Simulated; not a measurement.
# V_C in Rb2PtC2 (P-3m1), charge +1, part 2 of 2

One charge state (+1) of a vacancy in Rb2PtC2 (P-3m1), run in a cell of 40 host atoms with 1 C taken out.

Plane-wave PAW DFT, LDA; relaxation and single points of a defect supercell at fixed charge in a uniform background.

So far: Starting point; Relaxation, LDA.

## (3) Single point on the relaxed structure

Level of this step: plane-wave PAW DFT, LDA; single point of a charged defect supercell on the structure relaxed with LDA.

This run also reports how far each state near the gap is spread, and the spin density at the nuclei.

qp1_M1.point/input.yaml

```yaml
crystal:
  checkpoint: "../qp1_M1.relax_smeared.run"
  host: checkpoint
total_charge: 1
basis:
  ecutwfc: 420
  xc_grid: 2
hamiltonian:
  xc: lda
kpoints:
  mp_grid: { grid: [1, 1, 1], shift: [0.25, 0.25, 0.25] }
magnetization:
  spin_polarized: true
  initial_magnetization: 1
  spin_locking: { lock_magnetization: hard }
scf:
  occupations: { method: fermi_dirac, width: 0.01 }
  max_iter: 100
output:
  forces: true
  eigenvalues: true
  charged_corrections:
    epsilon: [3.67, 3.67, 15.05]
    static_epsilon: [5.92, 5.92, 24.64]
    defect_position: [0.5, 0.5, 0.688972]
  eigenstates: { localisation: true }
  populations: true
  efg: {}
checkpoint:
  write: "../qp1_M1.point.run"
  compress: false
  write_wavefunctions: false
  write_every: 100000
```

Command:

```
$ dft run input.yaml --threads 4 --pin off --max-ram 6594MiB --backend cpu --events-out ev --progress --plain --runs-dir out
```

Numbers of over 12 decimals in the logs are rounded to 6 here.

The program printed:

```text
[...]
crystal.checkpoint: the structure is that of <dir>, a `relax` run, at its step 7: its result, under lda at a charge of 1 e; 39 atoms read, 1 with a starting moment; this run starts in the magnetic order that was found there; [...]
Rb, Pt: output.efg is read without spin–orbit coupling, which moves field gradients at and beside such atoms by some per cent and up to a factor of two; PAW files take it under magnetization.noncollinear and magnetization.spin_orbit
[...]
Crystal: 39 atoms, lattice volume = 972.573 Å³
Basis set: ecut = 420 eV, 19037 PW (Γ), exchange–correlation on 144×144×144 points (8 copies of the dense FFT grid, shifted against one another)
Bands: 213, of which v1, the nominal top of the filled ones, is band 174 counted from 1 (173 counted from 0)
Symmetry: 1 space group operations
[...]
k-points: 1
[...]
Starting moments: Σ|m| = 1 μB on 1 of 39 sites
[...]
SCF iter   1: F=—  HF=-152381.719181 eV  |F-HF|=—  |Δ(HF+E_count)|=         —  Δρ=6.67e-2 (↑6.54e-2 ↓6.67e-2)  dr2=2.93e2  dr2_m=2.40e-1  M=1.000 μB ∫|m|=1.031 μB  β_m=0.30  ethr=3.10e-3  ⟨swp⟩=7.0  Hψ=1728  notcnv=0  defer=22
[...]
SCF iter  25: F=-152340.080164 eV  HF=-152340.080164 eV  |F-HF|=3.73e-9  |Δ(HF+E_count)|=   1.16e-9  Δρ=3.19e-7 (↑3.19e-7 ↓2.02e-7)  dr2=5.16e-9  dr2_m=1.52e-10  M=1.000 μB ∫|m|=1.089 μB  ethr=3.01e-12  ⟨swp⟩=3.0  Hψ=976  notcnv=0
SCF 1 converged in 25 iterations: F = -152340.080164 eV  dr2 = 5.16e-9
[...]
SCF converged after 25 iterations
[...]
Magnetization: 1.0000 μB (174.0000 up, 173.0000 down)
Absolute magnetization: 1.0896 μB (∫|ρ↑−ρ↓|, with the PAW one-centre terms)
[...]
Per-site moments (μB) at R_I (Å): [(0.00254424, 1.246042), (0.000554267, 1.243643), (0.00132969, 0.803188), [... 36 left out ...]
Free energy (F): -152340.080164 eV
[...]
Internal energy: -152340.066952 eV  (E = F + TS)
E sigma→0 (E₀):  -152340.073558 eV
Entropy (-TS):   -0.013211 eV (-0.339 meV/atom)
Fermi energy:    6.266041 (↑ 6.266041, ↓ 6.325039) eV
[...]
--- Forces (eV/Å), atoms counted from 1 ---
  atom   1  Rb     0.00005156    -0.00035780     0.00023467
  atom   2  Rb    -0.00004485     0.00026478    -0.00018654
  [... 3 atoms left out ...]
  atom   6  Rb     0.00001003    -0.00021693    -0.00058784
  atom   7  Rb     0.00038197    -0.00109541    -0.00003452
  [... 9 atoms left out ...]
  atom  17  Rb    -0.00079036     0.00108799     0.00045097
  [... 8 atoms left out ...]
  atom  26  Rb     0.00040455    -0.00008378    -0.00072251
  [... 6 atoms left out ...]
  atom  33  Pt    -0.00038371     0.00177823     0.00314227
  atom  34  C     -0.00026665    -0.00189768    -0.00226502
  [... 1 atom left out ...]
  atom  36  Rb    -0.00006995    -0.00026240     0.00047542
  atom  37  Rb     0.00044279     0.00115477     0.00035774
  atom  38  Pt     0.00049375     0.00401613     0.00267735
  atom  39  C     -0.00000113    -0.00407724     0.00170054
  max |Σ_I F_I| component: 2.10e-5 eV/Å
--- PAW observables at the nuclei: V_zz in 10²¹ V/m², potentials from the cell's mean, atoms counted from 1 ---
  [... 10 lines on atoms farther from the defect left out ...]
  atom   6  Rb V_zz =    +4.833667   η = 0.9953   by run symmetry: allowed
            electrostatic potential = -5306.651571 V   contact ρ = 360327.430622 e/Å³   contact ρ_s (e/Å³): all electrons +0.296200, valence +0.293519
  atom   7  Rb V_zz =    +6.402150   η = 0.8495   by run symmetry: allowed
[...]
atom  17  Rb V_zz =    +6.357206   η = 0.7623   by run symmetry: allowed
[...]
atom  26  Rb V_zz =    +4.766423   η = 0.9676   by run symmetry: allowed
[...]
atom  33  Pt V_zz =   -53.848028   η = 0.2241   by run symmetry: allowed
[...]
atom  34  C  V_zz =    -3.373420   η = 0.1109   by run symmetry: allowed
[...]
atom  36  Rb V_zz =    -4.948062   η = 0.9768   by run symmetry: allowed
[...]
atom  37  Rb V_zz =    +6.539713   η = 0.7550   by run symmetry: allowed
[...]
atom  38  Pt V_zz =    +8.271734   η = 0.3881   by run symmetry: allowed
[...]
atom  39  C  V_zz =    -5.894927   η = 0.2922   by run symmetry: allowed
[...]
F Makov-Payne    = n/a  (the rows are of the electrons' constant alone; dft place-levels tells what screens the charge)
[...]
--- Band table (eV) ---
[...]
--- Löwdin populations: 39 sites ---
  site symbol       q [e]    m [muB]
     0     Rb      8.2528     0.0031
     1     Rb      8.2556     0.0006
  [... 3 atoms left out ...]
     5     Rb      8.2681     0.0089
     6     Rb      8.2635     0.0116
  [... 9 atoms left out ...]
    16     Rb      8.2687     0.0173
  [... 8 atoms left out ...]
    25     Rb      8.2680     0.0088
  [... 6 atoms left out ...]
    32     Pt     17.8349     0.1139
    33      C      4.3622     0.0820
  [... 1 atom left out ...]
    35     Rb      8.2656     0.0049
    36     Rb      8.2668     0.0174
    37     Pt     18.2047     0.0118
    38      C      4.7644     0.6682
  spilling = 0.004760 (of n_electrons = 347.000000)
```

Wall time 74 s (4 threads of Arm Neoverse V2, shared host); peak memory 2.2 GiB.

From eigenstates.tsv, first k-point; energies on the run's zero. The participation number counts the atoms that a state is spread over, of 39; bands count from 0.

```
spin  band  energy (eV)  occupation  participation  largest share on  share
down   167        5.952        1.00           12.9               Pt8   0.13
down   168        5.961        1.00            8.5              Pt18   0.20
down   169        5.986        1.00           15.2              Pt13   0.12
down   170        5.995        1.00           12.0              Pt28   0.14
down   171        6.023        1.00           13.3              Pt28   0.12
down   172        6.032        1.00           13.7               Pt8   0.14
down   173        6.614        0.00            4.4               C39   0.41
down   174        6.674        0.00            4.6               C39   0.40
down   175        7.912        0.00            4.9              Pt38   0.40
down   176        8.232        0.00           22.9              Pt38   0.11
down   177        8.254        0.00           25.1              Pt38   0.10
  up   169        5.983        1.00           16.2              Pt13   0.12
  up   170        5.994        1.00           12.4              Pt28   0.14
  up   171        6.022        1.00           13.6              Pt28   0.12
  up   172        6.032        1.00           13.7               Pt8   0.14
  up   173        6.261        0.63            4.4               C39   0.39
  up   174        6.271        0.37            4.3               C39   0.40
  up   175        7.811        0.00            4.5              Pt38   0.42
  up   176        8.191        0.00           19.7              Pt38   0.14
  up   177        8.234        0.00           24.3              Pt38   0.11
  up   178        8.311        0.00           29.6               Pt8   0.07
  up   179        8.419        0.00           31.1              Pt38   0.08
```

Löwdin populations of the atoms near the centre, and their excess over far atoms of the same element, which can also hold differences between inequivalent host sites (the log counts sites from 0):

```csv
atom,distance from the centre (Å),electrons,excess
C39,1.25,4.764,0.186
Pt38,2.00,18.205,0.121
Rb36,3.02,8.266,0.011
Rb26,3.03,8.268,0.013
Rb6,3.03,8.268,0.013
Pt33,3.09,17.835,-0.249
Rb17,3.57,8.269,0.014
Rb7,3.57,8.264,0.009
```

The largest moments in the atoms' spheres: C39 0.30, Pt33 0.09, C34 0.02, Pt38 0.01, Rb37 0.01, C35 -0.01 μB.

Isotropic hyperfine couplings from the contact spin densities (Fermi contact term with core polarisation, no dipolar part), the largest:

| atom | isotope | distance from the centre (Å) | contact spin density (e/Å³) | A (MHz) |
| --- | --- | --- | --- | --- |
| Pt38 | 195Pt | 2.00 | -1.01 | -145.8 |
| Pt33 | 195Pt | 3.09 | -0.926 | -133.8 |
| Pt3 | 195Pt | 6.13 | 0.562 | 81.2 |
| Pt13 | 195Pt | 6.13 | 0.353 | 51.0 |
| Pt23 | 195Pt | 6.13 | 0.256 | 37.0 |
| Pt8 | 195Pt | 5.56 | 0.246 | 35.5 |
| Rb37 | 85Rb | 3.58 | 0.553 | 35.5 |
| Rb17 | 85Rb | 3.57 | 0.519 | 33.3 |
| C39 | 13C | 1.25 | 0.173 | 28.8 |
| Pt18 | 195Pt | 5.56 | 0.170 | 24.6 |

## (4) A variation

A result that moves with a numerical setting isn't converged in it, so settings are changed against the first run's last step.

qp1_M1.try0/input.yaml

```yaml
crystal:
  lattice:
    - [10.4278898, 6.0e-08, 0.0]
    - [-5.21394495, 9.03081745, 0.0]
    - [0.0, 0.0, 10.32757815]
  atoms:
    - { symbol: Rb, position: [0.15824713, 0.32865654, 0.13909106] }
    - { symbol: Rb, position: [0.32955991, 0.15884048, 0.3573282] }
[... 3 atom lines left out ...]
    - { symbol: Rb, position: [0.16833488, 0.3336622, 0.641632] }
    - { symbol: Rb, position: [0.32838259, 0.15641651, 0.86033538] }
[... 9 atom lines left out ...]
    - { symbol: Rb, position: [0.32703258, 0.67067343, 0.85913924] }
[... 8 atom lines left out ...]
    - { symbol: Rb, position: [0.66594073, 0.33489232, 0.64205356] }
[... 5 atom lines left out ...]
    - { symbol: Rb, position: [0.84031635, 0.67019953, 0.35690574] }
    - { symbol: Pt, position: [0.49977132, 0.49963739, -0.01208161] }
    - { symbol: C, position: [0.49941912, 0.499177, 0.31265141] }
[... 1 atom line left out ...]
    - { symbol: Rb, position: [0.66488959, 0.8303644, 0.64100461] }
    - { symbol: Rb, position: [0.84402933, 0.67218536, 0.86032675] }
    - { symbol: Pt, position: [0.49945176, 0.49913736, 0.49507894] }
    - { symbol: C, position: [0.49963867, 0.49947068, 0.80948249] }
  host:
    repeats: [2, 2, 2]
    atoms:
      - { symbol: Rb, position: [0.33333333, 0.66666667, 0.27692564] }
      - { symbol: Rb, position: [0.66666667, 0.33333333, 0.72307436] }
      - { symbol: Pt, position: [0.0, 0.0, 0.0] }
      - { symbol: C, position: [0.0, 0.0, 0.62250056] }
      - { symbol: C, position: [0.0, 0.0, 0.37749944] }
total_charge: 1
basis:
  ecutwfc: 420
  xc_grid: 2
hamiltonian:
  xc: lda
kpoints:
  mp_grid: { grid: [1, 1, 1], shift: [0.0, 0.0, 0.0] }
magnetization:
  spin_polarized: true
  initial_magnetization: 1
  spin_locking: { lock_magnetization: hard }
scf:
  occupations: { method: fermi_dirac, width: 0.01 }
  mixing: { algorithm: msr1, beta: 0.1 }
  max_iter: 100
output:
  forces: true
  eigenvalues: true
  charged_corrections:
    epsilon: [3.67, 3.67, 15.05]
    static_epsilon: [5.92, 5.92, 24.64]
    defect_position: [0.5, 0.5, 0.688972]
```

The program printed:

```text
[...]
Crystal: 39 atoms, lattice volume = 972.573 Å³
Basis set: ecut = 420 eV, 19037 PW (Γ), exchange–correlation on 144×144×144 points (8 copies of the dense FFT grid, shifted against one another)
Bands: 213, of which v1, the nominal top of the filled ones, is band 174 counted from 1 (173 counted from 0)
Symmetry: 1 space group operations
[...]
k-points: 1
[...]
Starting moments: Σ|m| = 1 μB on 39 of 39 sites
[...]
SCF iter   1: F=—  HF=-152257.570936 eV  |F-HF|=—  |Δ(HF+E_count)|=         —  Δρ=4.62e-2 (↑4.62e-2 ↓4.56e-2)  dr2=1.28e2  dr2_m=6.39e-3  M=1.000 μB ∫|m|=1.005 μB  β_m=0.10  ethr=3.10e-3  ⟨swp⟩=7.0  Hψ=1753  notcnv=0  defer=21
[...]
SCF iter  18: F=-152336.958104 eV  HF=-152336.958104 eV  |F-HF|=2.06e-8  |Δ(HF+E_count)|=   5.65e-9  Δρ=1.06e-6 (↑1.06e-6 ↓2.60e-7)  dr2=2.66e-8  dr2_m=2.25e-9  M=1.000 μB ∫|m|=1.705 μB  ethr=8.14e-12  ⟨swp⟩=14.5  Hψ=2715  notcnv=0
SCF 1 converged in 18 iterations: F = -152336.958104 eV  dr2 = 2.66e-8
[...]
SCF converged after 18 iterations
[...]
Magnetization: 1.0000 μB (174.0000 up, 173.0000 down)
Absolute magnetization: 1.7045 μB (∫|ρ↑−ρ↓|, with the PAW one-centre terms)
[...]
Per-site moments (μB) at R_I (Å): [(0.00348574, 1.246042), (0.000484408, 1.243643), (-0.022231, 0.803188), [... 36 left out ...]
Free energy (F): -152336.958104 eV
[...]
Internal energy: -152336.934942 eV  (E = F + TS)
E sigma→0 (E₀):  -152336.946523 eV
Entropy (-TS):   -0.023162 eV (-0.594 meV/atom)
Fermi energy:    6.625128 (↑ 6.625128, ↓ 6.820969) eV
[...]
--- Forces (eV/Å), atoms counted from 1 ---
  atom   1  Rb     0.02011417     0.01815261    -0.08964077
  atom   2  Rb    -0.00702056     0.00748461     0.06783413
  [... 3 atoms left out ...]
  atom   6  Rb     0.01133472     0.01059088    -0.04749353
  atom   7  Rb    -0.00054070     0.01232158     0.06853555
  [... 9 atoms left out ...]
  atom  17  Rb     0.02440925     0.00313081     0.07704287
  [... 8 atoms left out ...]
  atom  26  Rb    -0.01392008    -0.00398248    -0.04747406
  [... 6 atoms left out ...]
  atom  33  Pt    -0.00424442    -0.00044822     0.37794673
  atom  34  C      0.00453920     0.00528623     0.33206971
  [... 1 atom left out ...]
  atom  36  Rb     0.00190946    -0.00957665    -0.04142621
  atom  37  Rb    -0.02299118    -0.01855809     0.06961463
  atom  38  Pt    -0.00316912     0.00302793     0.28438429
  atom  39  C      0.00344979     0.00420602    -0.49550768
  max |Σ_I F_I| component: 6.87e-5 eV/Å
[...]
--- Band table (eV) ---
[...]
```

The job ended after 24 s (4 threads; peak memory 1.4 GiB; 94 s of CPU time).

The run converged with other settings, drawn as a test and not checked for convergence; the results below rest on the first set.

What was changed: kpoints.mp_grid.shift = [0.0, 0.0, 0.0] (was [0.25, 0.25, 0.25]), scf.mixing.algorithm = "msr1" and scf.mixing.beta = 0.1.

Its energy stands 3.122 eV above that of the sound run, in free energy, which holds the smearing's entropy term.

From the caveats of place-levels on the LDA run of this state at one point at (¼, ¼, ¼), each cut to its opening words:

- charge +1 (1 μB): how wide its charge is, is not read beside other atoms or cores, and a band state would take no correction
- charge +1 (1 μB): its alignment with the host at atomic sites is doubtful: the mean over the far sites moves by -0.0547 eV from their farther parts to their nearer, more than [...]
- charge +1 (1 μB): it set out from the moments of a save, which an earlier run chose

## (5) Summary of results

```
charge                                                                 : +1
total moment                                                           : 1.00 μB, locked in the input
energy gained in the first finished relaxation of this state as set up : 0.96 eV, from the randomly displaced start
largest displacement from the ideal sites                              : 0.12 Å
atoms nearest to the centre                                            : C 1.25, Pt 2.00, Rb 3.02, Rb 3.03, Rb 3.03, Pt 3.09 Å
correction by place-levels, image charge and alignment (LDA)           : 0.05 eV
states at the filling edge                                             : filled in part
```

**Reading.** At charge +1 the cell relaxes by 0.96 eV from its start (a figure that depends in part on that start) in its first finished relaxation; after the last one (LDA) atoms stand up to 0.12 Å from the ideal sites. place-levels (LDA) holds charge +1 at 1 μB, and puts (+2/+1) at 0.00 eV (with band filling) and (+1/0) at 0.29 eV above the valence top, with a gap of 1.08 eV. The energy fell by 0.965 eV from the randomly displaced start; against the sites as typed, Pt33 ends farthest off, by 0.12 Å, once the mean shift is taken out. Under LDA at one point at (¼, ¼, ¼), some levels at the filling edge are filled in part, under a smearing of 0.01 eV. Fixed occupations did not converge here, and a width of 0.01 eV did. Keep in mind: one k-point off the zone centre stands for the whole zone; LDA makes the gap too small and tends to spread out bound carriers; spin–orbit coupling, which can matter with heavy atoms, is left out.

[Logs are printed without paths, hosts, clocks, repeated set-up lines and the standing remarks that a program may print on its own settings, such as how far it seeks lower states.]

[Hosts, paths, dates, database ids (printed as entryN), source tags and the programs' standing remarks are cut or masked in the printed files.]

[A defect's name tells the site on which it was built; relaxed atoms can leave that site.]

[For some hosts the program warned that the k-mesh of the response run may be too coarse for force constants and the static dielectric constant; such warnings are not shown here.]
